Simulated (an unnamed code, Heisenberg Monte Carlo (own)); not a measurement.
## MnSb: checking a spin model with pencil and paper

The couplings of MnSb come from one DFT run. What ordering temperature do they give in mean field, and can the program's values be reproduced by hand?

Main program and level: unnamed code; PBEsol; plane-wave spin-polarised DFT, collinear, default PAW files, exchange couplings from one run's states.

The database entry behind the starting cell differs from later determinations by our own check (a about 0.5 % long), so it need not match the best structure at ambient conditions.

In doubt: couplings from runs with rigid moments are approximate, which bears on exchange couplings and what follows from them.

## 1. The structure

It takes space group P6_3/mmc (No. 194, hexagonal). The conventional cell has a = 4.150 Å, b = 4.150 Å, c = 5.780 Å, α = 90.00°, β = 90.00°, γ = 120.00°. Mn has 6 Sb at 2.80 Å and 2 Mn at 2.89 Å nearest. Sb has 6 Mn at 2.80 Å nearest. Farther neighbours are not listed.

Structure file:

```cif
data_structure
_symmetry_space_group_name_H-M 'P6_3/mmc'
_symmetry_Int_Tables_number 194
_cell_length_a 4.1500
_cell_length_b 4.1500
_cell_length_c 5.7800
_cell_angle_alpha 90.000
_cell_angle_beta 90.000
_cell_angle_gamma 120.000
_cell_volume 86.21
loop_
_atom_site_label
_atom_site_type_symbol
_atom_site_symmetry_multiplicity
_atom_site_Wyckoff_symbol
_atom_site_fract_x
_atom_site_fract_y
_atom_site_fract_z
_atom_site_occupancy
Mn1 Mn 2 a 0.00000 0.00000 0.00000 1
Sb1 Sb 2 c 0.33333 0.66667 0.25000 1
```

## 2. What the run gave

input.yaml

```yaml
crystal:
  lattice:
    - [4.15, 0.0, 0.0]
    - [-2.075, 3.5940054257, 0.0]
    - [0.0, 0.0, 5.78]
  atoms:
    - { symbol: Mn, position: [0.0, 0.0, 0.0], spin: 3.4 }
    - { symbol: Mn, position: [0.0, 0.0, 0.5], spin: 3.4 }
    - { symbol: Sb, position: [0.3333333333, 0.6666666667, 0.25] }
    - { symbol: Sb, position: [0.6666666667, 0.3333333333, 0.75] }
magnetization:
  spin_polarized: true
kpoints:
  mp_grid: { grid: [12, 12, 8] }
  band_path:
    path:
      - [0.0, 0.0, 0.0]
      - [0.5, 0.0, 0.0]
      - [0.3333333333, 0.3333333333, 0.0]
      - [0.0, 0.0, 0.0]
      - [0.0, 0.0, 0.5]
      - [0.5, 0.0, 0.5]
      - [0.3333333333, 0.3333333333, 0.5]
    npoints: 11
hamiltonian:
  xc: pbesol
scf:
  occupations: { method: fermi_dirac, width: 0.15 }
  lower_state_search: "off"
output:
  write_bands: true
  eigenstates:
    nscf_kmesh: { grid: [12, 12, 8] }
    top_band: c60
    exchange_couplings: { magnetic: [{ species: Mn }] }
checkpoint:
  read: ground.run
```

On the command line:

```sh
dft run input.yaml --threads 4 --pin off --max-ram 8192MiB --backend cpu --events-out ev --progress --plain --runs-dir out
```

Numbers of over 12 decimals in the logs are rounded to 6 here.

The log of the run:

```text
[...]
k-point 0 ↑: bands = [... 26 lower, 9.3510, 9.3510, 10.0791, 10.0791, 11.4152, 12.3631, 12.3631, 14.1676, ... 8 higher]
  k-point 1 ↑: bands = [... 26 lower, 9.2985, 9.2985, 9.9926, 9.9926, 11.3356, 12.4993, 12.4993, 13.9860, ... 8 higher]
  k-point 2 ↑: bands = [... 26 lower, 9.1463, 9.1463, 9.8011, 9.8011, 11.1550, 12.8345, 12.8345, 13.0219, ... 8 higher]
  k-point 94 ↓: bands = [... 26 lower, 12.3753, 12.3753, 12.5622, 12.5622, 13.0052, 13.0052, 13.2609, 13.2609, ... 8 higher]
[key lines of the parts left out:]
SCF converged after 3 iterations
Magnetization: 6.6314 μB (33.3157 up, 26.6843 down)
Free energy (F): -20553.423459 eV
Fermi energy:    11.886611 eV
```

Wall time 17 min (4 threads of Intel Xeon at 2.70GHz, shared host); peak memory 3.2 GiB.

This run about the ferromagnetic state, at constrained moments, gave the couplings below. The convention is E = −Σ J_ij e_i·e_j over ordered pairs of unit vectors, so every pair counts twice and J > 0 favours parallel moments. The Mn atoms that carry the moments see the same couplings, so one of them stands for all; s is +1 for neighbours whose moment is parallel in this state and −1 for opposed ones.

```
distance (Å)  neighbours z   s  J (meV)
        2.89             2  +1     11.4
        4.15             6  +1     5.35
        5.06            12  +1     0.17
        5.78             2  +1    -3.29
        7.12            12  +1    0.201
        7.19             6  +1    -0.63
        7.75            12  +1     1.52
        8.30             6  +1    0.241
        8.67             2  +1   -0.283
        8.79            12  +1   -0.356
        9.22             6  +1    0.603
        9.22             6  +1     1.05
```

Shells beyond 9.22 Å are left out: from this cut on the running sum stays, over the next shells, within 2.5 % of the sum out to 11.4 Å, so closeness to the program's value is partly built in; the exercise shows the formula.

## 3. Mean-field temperature

In mean field each spin sees h = 2 J₀ m along its own direction, with J₀ = Σ z s J (the 2 comes from counting each pair twice). For classical unit spins m = coth x − 1/x with x = h/k_BT, which is x/3 for small x, so order sets in at k_BT = 2 J₀/3.

| distance (Å) | z × s × J | term (meV) | running J₀ (meV) | 2 J₀/3k_B (K) |
| --- | --- | --- | --- | --- |
| 2.89 | 2 × (+1) × (11.4) | 22.8 | 22.8 | 176 |
| 4.15 | 6 × (+1) × (5.35) | 32.1 | 54.9 | 425 |
| 5.06 | 12 × (+1) × (0.17) | 2.04 | 56.9 | 441 |
| 5.78 | 2 × (+1) × (-3.29) | -6.58 | 50.4 | 390 |
| 7.12 | 12 × (+1) × (0.201) | 2.41 | 52.8 | 408 |
| 7.19 | 6 × (+1) × (-0.63) | -3.78 | 49.0 | 379 |
| 7.75 | 12 × (+1) × (1.52) | 18.2 | 67.2 | 520 |
| 8.30 | 6 × (+1) × (0.241) | 1.45 | 68.7 | 531 |
| 8.67 | 2 × (+1) × (-0.283) | -0.566 | 68.1 | 527 |
| 8.79 | 12 × (+1) × (-0.356) | -4.27 | 63.8 | 494 |
| 9.22 | 6 × (+1) × (0.603) | 3.62 | 67.5 | 522 |
| 9.22 | 6 × (+1) × (1.05) | 6.30 | 73.8 | 571 |

With k_B = 0.08617 meV/K: T = 2 × 73.76 / (3 × 0.08617) = 571 K. The program, summing all shells, gives 571 K.

## 4. A check against total energies

The energy of a collinear order is −Σ z s J a spin, with the signs s of that order. Summed by program over every pair out to 11.4 Å, against the free energies of self-consistent runs at a smearing of 0.15 eV (meV a magnetic atom, above «ferro ++»; q in fractions of the reciprocal vectors of the smallest cell):

| typed order | from the couplings | self-consistent | largest moment (μB) |
| --- | --- | --- | --- |
| antiferro q=(0,0,1/2) +−+− | 53.3 | 37.9 | 3.32 |
| antiferro q=(0,1/2,0) +−+− | 78.3 | 80.2 | 3.23 |
| antiferro +− | 72.0 | 89.8 | 3.32 |
| antiferro q=(0,1/2,0) +−−+ | 102 | 92.2 | 3.36 |
| antiferro q=(0,1/2,1/2) +−+− | 74.6 | 98.2 | 3.28 |

## 5. Results

| Property | Result |
| --- | --- |
| J₀ from the table | 73.8 meV |
| mean-field temperature by hand | 571 K |
| mean-field temperature of the program | 571 K |

In words: The table gives J₀ = 73.8 meV and a mean-field temperature of 571 K, 0.024 % from the program's value. Summed by distance, the neighbours at 4.15 Å support the order most, with 32.1 meV. The negative terms, 4 of 12, work against the order and lower J₀ by 15.2 meV together. The couplings miss the energies of the other orders by up to 41 %; leaving out the last 1 Å of pairs moves the sums by up to 2.67 meV. Fluctuations lower the estimate: 472 K by Tyablikov, 458 K by Monte Carlo (own code), smoothed heat-capacity peak and 511 K by its susceptibility peak, against 571 K in mean field.

To bear in mind: Couplings at another state differ pair by pair by 49 % of their summed size (both at rigid moments); this tests the other formula, not the couplings tabled. In sibling runs with other settings (the kind of rotation and the functional; 4 of 4 at rigid moments) the mean-field temperature, where this order stays the lowest by its couplings, runs from 499 to 769 K. This exercise is set only for crystals whose listed pairs give the program's mean-field value within 4 %, so that agreement is no test of the method. Temperatures are for classical spins of fixed length. The cell is a database entry; whether it is the phase that this substance takes at low temperature was not checked, so the results belong to this structure alone. The program's own search for lower states was off in the run that this rests on.

[Logs and program files are shortened in this print: banners, set-up blocks, solver, clock and traceback lines can be left out without a mark of their own.]

[Logs are printed without paths, hosts, clocks, repeated set-up lines and the standing remarks that a program may print on its own settings, such as how far it seeks lower states.]

[Hosts, paths, dates, database ids (printed as entryN), source tags and the programs' standing remarks are cut or masked in the printed files.]

[Where a cell is said to come from a database of computed structures, the database is the Materials Project.]
